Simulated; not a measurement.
# HgI2 (model structure) sheet: optical absorption, part 2 of 2

A sheet has no bulk dielectric constant, so the results for HgI2 (model structure) are given per area. The cell was made here by substitution or stacking, whether or not such a phase is known.

DFT, PBE, plane-wave PAW, default files, scalar-relativistic, independent-particle optical response without local fields.

So far. Step 3 (Ground state and bands): There is a gap, 1.42 eV on the path, so no carriers' term is needed.

## (4) Spectrum

The spectrum is a sum over vertical transitions between filled and empty bands at the fixed density, so many empty bands are needed.

This step: DFT, PBE, plane-wave PAW, default files, scalar-relativistic, independent-particle optical response without local fields.

Contents of input.yaml:

```yaml
crystal:
  lattice:
    - [4.3744154509, 0.0, 0.0]
    - [2.1872077255, 3.7883549072, 0.0]
    - [0.0, 0.0, 18.48]
  atoms:
    - { symbol: Hg, position: [0.0, 0.0, 0.5] }
    - { symbol: I, position: [0.6666666667, 0.6666666667, 0.405832942] }
    - { symbol: I, position: [0.3333333333, 0.3333333333, 0.594167058] }
kpoints:
  mp_grid: { grid: [7, 7, 1] }
scf:
  occupations: { method: fixed }
hamiltonian:
  xc: pbe
  pseudopotentials: { kind: paw }
output:
  optics:
    e_range: [0, 12]
    de: 0.05
    sigma: 0.05
    nscf_kmesh: { grid: [12, 12, 1] }
    bands: { spectra_wanted_up_to: 12 }
```

The run is started by

```console
> dft run input.yaml --threads 4 --pin off --max-ram 8192MiB --backend cpu --events-out ev --progress --plain --runs-dir out
```

Numbers of over 12 decimals in the logs are rounded to 6 here.

What it wrote:

```text
[...]
Crystal: 3 atoms, lattice volume = 306.248 Å³
Basis set: ecut = 420 eV, 6031 PW (Γ)
Bands: 33, of which v1, the nominal top of the filled ones, is band 27 counted from 1 (26 counted from 0)
Symmetry: 12 space group operations
[...]
k-points: 8 of 49
[...]
SCF iter   1: F=—  HF=-28839.960777 eV  |F-HF|=—  |Δ(HF+E_count)|=         —  Δρ=6.86e-4  dr2=4.40e-3  ethr=1.77e-3  ⟨swp⟩=6.5  Hψ=1108  notcnv=0  defer=31
[...]
SCF iter  10: F=-28839.961186 eV  HF=-28839.961186 eV  |F-HF|=3.64e-12  |Δ(HF+E_count)|=  1.82e-11  Δρ=9.65e-9  dr2=3.41e-13  ethr=1.00e-12  ⟨swp⟩=19.5  Hψ=1423  notcnv=0
SCF 1 converged in 10 iterations: F = -28839.961186 eV  dr2 = 3.41e-13
[...]
output.optics: what the bands over the 67 summed would add to eps1, eps2 and the energy-loss function is held between a lower and an upper bound (11 Lanczos steps). eps1, eps2 and their loss function (loss_summed_bands) are given on every row as the summed bands alone make them. Along an axis, on a row where the two bounds hold the loss function to about 1 % of the greater of itself and 0.5 % of |1/eps|, its cell (loss_completed) is given, with the completed eps1 and eps2 that it is formed of (a cell that is left empty reads nan in the table and null in the record). The two bounds hold it so along every axis on all 241 rows up to 12.000 eV. [rest of the remark cut]
SCF converged after 10 iterations
Free energy (F): -28839.961186 eV
[...]
Internal energy: -28839.961186 eV  (E = F + TS)
E sigma→0 (E₀):  -28839.961186 eV
Fermi energy:    -1.674113 eV
[...]
--- Band table (eV; the first three rows and the last of 8) ---
  k-point 0: bands = [... 23 lower, -2.1870, -2.1870, -1.6741, -1.6741, 0.0699, 2.6815, 4.0733, 4.1903, ... 2 higher]
  k-point 1: bands = [... 23 lower, -2.5140, -2.3679, -2.1665, -1.7133, 0.3949, 3.2432, 3.8182, 4.3224, ... 2 higher]
  k-point 2: bands = [... 23 lower, -2.9633, -2.7520, -2.2151, -1.7841, 0.2545, 3.3377, 4.5017, 4.7579, ... 2 higher]
  k-point 7: bands = [... 23 lower, -3.7776, -3.3794, -2.3054, -2.0599, 0.2669, 4.2035, 4.4332, 5.4415, ... 2 higher]
```

Elapsed: 13 s, on 4 threads of AMD EPYC 9R45, shared host; peak memory 1.3 GiB.

Numbers from this step:

| Property | Result |
| --- | --- |
| static polarisability along x | 3.606 Å |
| onset (0.5 % absorbance, or the direct gap if higher) | 1.986 eV |
| strongest absorbance peak | 3.002 eV |
| peak absorbance | 23.11 % |
| least direct gap on the mesh | 1.590 eV |
| bands summed | 67 |
| spectra valid up to | 16.91 eV |
| program's estimate of the k-sum error in Im epsilon | 0.12 % |
| electrons in the f-sum | 21.19 |

The absorbance of the free sheet, E ∥ x or y has structure finer than the step of the table below, so its rows give means over 0.5 eV, whole bins alone (the curve runs from 0 to 12 eV). Peaks (eV: height): 3.00: 23.1, 5.20: 21.8, 6.40: 19.4, 6.60: 16.5, 7.05: 13.9, 8.40: 13.8, 10.10: 8.80.

Absorbance of the free sheet, E ∥ x or y against photon energy; means over each step:

```csv
photon energy (eV),"absorbance of the free sheet, E ∥ x or y (%)"
1.0,0
1.5,0.0242
2.0,0.641
2.5,4.97
3.0,13.2
3.5,7.18
4.0,6.67
4.5,3.07
5.0,9.86
5.5,9.81
6.0,8.09
6.5,14.9
7.0,10.8
7.5,8.04
8.0,7.70
8.5,11.6
9.0,8.71
9.5,6.97
10.0,7.72
10.5,6.64
11.0,6.29
11.5,5.92
```

The Im polarisability per area, E ∥ x or y has structure finer than the step of the table below, so its rows give means over 0.25 eV, whole bins alone (the curve runs from 0 to 12 eV). Peaks (eV: height): 2.550: 4.19, 3.000: 16.1, 5.150: 8.59, 6.400: 5.99, 8.400: 3.01.

Table of Im polarisability per area, E ∥ x or y by photon energy; means over each step:

```csv
photon energy (eV),"Im polarisability per area, E ∥ x or y (Å)"
1.25,0
1.50,0.00585
1.75,0.144
2.00,0.409
2.25,1.98
2.50,3.75
2.75,3.68
3.00,11.5
3.25,4.97
3.50,3.36
3.75,2.90
4.00,2.66
4.25,2.39
4.50,0.920
4.75,1.00
5.00,2.92
5.25,6.12
5.50,2.92
5.75,2.32
6.00,2.01
6.25,3.47
6.50,4.89
6.75,2.81
7.00,3.08
7.25,2.53
7.50,1.78
7.75,1.34
8.00,1.55
8.25,2.45
8.50,2.48
8.75,2.03
9.00,1.73
9.25,1.36
9.50,1.26
9.75,1.15
10.00,1.34
10.25,1.24
10.50,1.09
10.75,0.997
11.00,0.966
11.25,0.854
11.50,0.802
11.75,0.987
```

Table of Re polarisability per area, E ∥ x or y by photon energy:

```csv
photon energy (eV),"Re polarisability per area, E ∥ x or y (Å)"
0.0,3.61
0.5,3.67
1.0,3.91
1.5,4.46
2.0,5.70
2.5,6.24
3.0,3.23
3.5,-0.145
4.0,0.772
4.5,1.03
5.0,5.04
5.5,-0.170
6.0,1.09
6.5,-1.30
7.0,-0.0380
7.5,-1.07
8.0,0.638
8.5,-1.11
9.0,-0.962
9.5,-1.11
10.0,-0.550
10.5,-0.819
11.0,-0.750
11.5,-0.558
12.0,-0.526
```

## (5) Static response with local fields

Perturbation theory gives the static response with local fields and the functional's kernel, and it needs no empty bands.

This step: DFT, PBE, plane-wave PAW, default files, scalar-relativistic, static field response by perturbation theory with local fields.

input.yaml, the sections that differ from step 4:

```yaml
crystal:
  lattice:
    - [4.3744154509, 0.0, 0.0]
    - [2.1872077255, 3.7883549072, 0.0]
    - [0.0, 0.0, 18.48]
  atoms:
    - { symbol: Hg, position: [0.0, 0.0, 0.5] }
    - { symbol: I, position: [0.6666666667, 0.6666666667, 0.405832942] }
    - { symbol: I, position: [0.3333333333, 0.3333333333, 0.594167058] }
  periodic: [true, true, false]
dielectric: {}
# kpoints, scf, hamiltonian: as in step 4
# output: removed
```

What it wrote:

```text
[...]
Warning: crystal.symmetry: narrowed to the stabiliser of the run's FFT grids — unitary ops 12 → 6. A dielectric: run reduces its k-points by its symmetry operations and, unless it solves one direction alone, fills in the field directions that it does not solve by them, which is exact only for operations that map its FFT grids onto themselves: under any other, a row that it fills in would bear another direction's share of the grids' error, or an atom's Born charges a like atom's. Excluded: 6 operations. The run can therefore solve more perturbations, solve them on more k-points, or both, and cost more. [rest of the remark cut]
[...]
Crystal: 3 atoms, lattice volume = 509.763 Å³
Basis set: ecut = 420 eV, 10069 PW (Γ), exchange–correlation on 60×60×432 points (8 copies of the dense FFT grid, shifted against one another)
Bands: 33, of which v1, the nominal top of the filled ones, is band 27 counted from 1 (26 counted from 0)
Symmetry: 12 space group operations
k-points: 16 of 49 (irreducible under 2 space group operations, time reversal used)
[...]
SCF iter   1: F=—  HF=-28839.964216 eV  |F-HF|=—  |Δ(HF+E_count)|=         —  Δρ=5.15e-4  dr2=4.29e-3  ethr=1.77e-3  ⟨swp⟩=8.8  Hψ=2682  notcnv=0  defer=63
[...]
SCF iter   9: F=-28839.961162 eV  HF=-28839.961162 eV  |F-HF|=1.93e-10  |Δ(HF+E_count)|=   6.06e-9  Δρ=6.23e-8  dr2=2.01e-11  ethr=1.00e-12  ⟨swp⟩=29.5  Hψ=4338  notcnv=0
SCF 1 converged in 9 iterations: F = -28839.961162 eV  dr2 = 2.01e-11
[...]
DFPT response loops at Γ: preconditioner auto → none (the input reference at scf.mixing.eps_inf says where Resta's filter doesn't serve); β = 0.50; Broyden in place of MSR1
── the response to a field inside a basis, on 8×8×1 k-points: an SCF that follows is theirs, and a resumed run solves both again ──
Bands: 28, of which v1, the nominal top of the filled ones, is band 27 counted from 1 (26 counted from 0)
k-points: 20 of 64 (irreducible under 2 space group operations, time reversal used)
[...]
Eigensolver: Dense (20 Hₖ)
SCF iter   1: F=—  HF=-28839.945605 eV  |F-HF|=—  |Δ(HF+E_count)|=         —  Δρ=6.83e-5  dr2=5.46e-6  ethr=1.00e-1
[...]
SCF iter   4: F=-28839.945611 eV  HF=-28839.945611 eV  |F-HF|=3.15e-8  |Δ(HF+E_count)|=   4.96e-8  Δρ=1.18e-6  dr2=9.99e-9  ethr=3.13e-10
SCF 1 converged in 4 iterations: F = -28839.945611 eV  dr2 = 9.99e-9
[...]
SCF converged after 9 iterations
Free energy (F): -28839.961162 eV
[...]
Internal energy: -28839.961162 eV  (E = F + TS)
E sigma→0 (E₀):  -28839.961162 eV
Fermi energy:    -6.200464 eV
[...]
--- Band table (eV; the first three rows and the last of 16) ---
  k-point 0: bands = [... 23 lower, -6.7134, -6.7134, -6.2005, -6.2005, -4.4565, -1.8450 (-1.8450°), -0.4077 (-0.4127°), -0.3877, ... 2 higher]
  k-point 1: bands = [... 23 lower, -7.0403, -6.8942, -6.6928, -6.2397, -4.1315, -1.2831 (-1.2831°), -0.6996 (-0.6998°), -0.2584 (-0.2618°), ... 2 higher]
  k-point 2: bands = [... 23 lower, -7.4897, -7.2783, -6.7414, -6.3105, -4.2718, -1.1886, -0.0317 (-0.0319°), 0.2442 (0.2426°), ... 2 higher]
  k-point 15: bands = [... 23 lower, -8.3040, -7.9058, -6.8317, -6.5863, -4.2595, -0.3230, -0.0932, 0.9150 (0.9150°), ... 2 higher]
  ° read free of the cell's end (the report's vacuum.weakly_bound_levels)
--- Dielectric response (ions clamped): 3 representative field directions + reference, inside a basis on a mesh of 64 k-points (Σ response iterations 18) ---
  ε∞ (high-frequency dielectric tensor):
        2.347989     0.000000     0.000000
        0.000000     2.347989     0.000000
        0.000000     0.000000     1.180944
  α∞ (the layer's polarisability for a field applied outside it; Å, Gaussian; ε∞ is over the cell's 30.761 Å):
        3.299701     0.000000     0.000000
        0.000000     3.299701     0.000000
        0.000000     0.000000     0.442927
  Born effective charges Z* (e; rows j = field, columns β = displacement):
    site 0:
         3.38194    0.00000   -0.00000
         0.00000    3.38194   -0.00000
        -0.00000   -0.00000    0.33738
    site 1:
        -1.69097   -0.00000    0.00000
        -0.00000   -1.69097    0.00000
         0.00000    0.00000   -0.16869
    site 2:
        -1.69097   -0.00000    0.00000
        -0.00000   -1.69097    0.00000
         0.00000    0.00000   -0.16869
  Z* charge neutrality: 5.299e-3 e pre-enforcement
  solved inside a basis spanned on kpoints, on 8×8×1 k-points, its susceptibility summed on 12×12×1: ε∞ is read to err by 6.0e-3, Z* by 2.5e-2 e (field_mesh: kpoints solves on kpoints); Z* is corrected for what the basis lacks
```

It took 23 s on 4 threads; peak memory 2 GiB.

This step gave:

* static polarisability along x: 3.300 Å

Polarisability per area with local fields (Å):

```
3.30 0.00 0.00
0.00 3.30 0.00
0.00 0.00 0.44
```

Diagonal elements. Born, by row:

```csv
atom,Z*xx (e),Z*yy (e),Z*zz (e)
Hg1,3.382,3.382,0.337
I2,-1.691,-1.691,-0.169
I3,-1.691,-1.691,-0.169
```

The principal values of the polarisability per area with local fields are 0.44, 3.30 and 3.30 Å.

## (6) Results

* gap on the path: 1.42 eV
* least direct gap on the path: 1.59 eV
* static polarisability along x: 3.61 Å
* onset (0.5 % absorbance, or the direct gap if higher): 1.99 eV
* strongest absorbance peak: 3.00 eV
* peak absorbance: 23.1 %
* static polarisability along x (static response with local fields): 3.30 Å

What this shows: At this level (PBE, independent particles) the HgI2 sheet has a static in-plane polarisability of 3.61 Å (3.30 Å with local fields) and absorbs 2.7 % of green light at normal incidence. The gap is indirect (1.42 eV), so absorption without phonons can begin only at the direct gap of 1.59 eV. In the base run the highest peak of the absorbance is 23.1 % of normally incident light, at 3.00 eV (E ∥ x, up to 12 eV). With local fields and the functional's kernel the static response is 3.30 against 3.61 for independent particles (-9 %). In the base spectrum excitons and phonon-assisted transitions are missing, and so are local fields; PBE gaps are as a rule too small, which pulls the onset down and the polarisability up, while the missing spin-orbit coupling works the other way with such heavy atoms. In the base run ε includes the program's bounded estimate of what the bands above those summed add. Spin-orbit coupling is left out although heavy atoms are present. In the base run the cell is 18.5 Å high, and the in-plane polarisability is (ε − 1) times that height over 4π; a run in another cell uses its own height.

[Logs are printed without paths, hosts, clocks, repeated set-up lines and the standing remarks that a program may print on its own settings, such as how far it seeks lower states.]

[Hosts, paths, dates, database ids (printed as entryN), source tags and the programs' standing remarks are cut or masked in the printed files.]
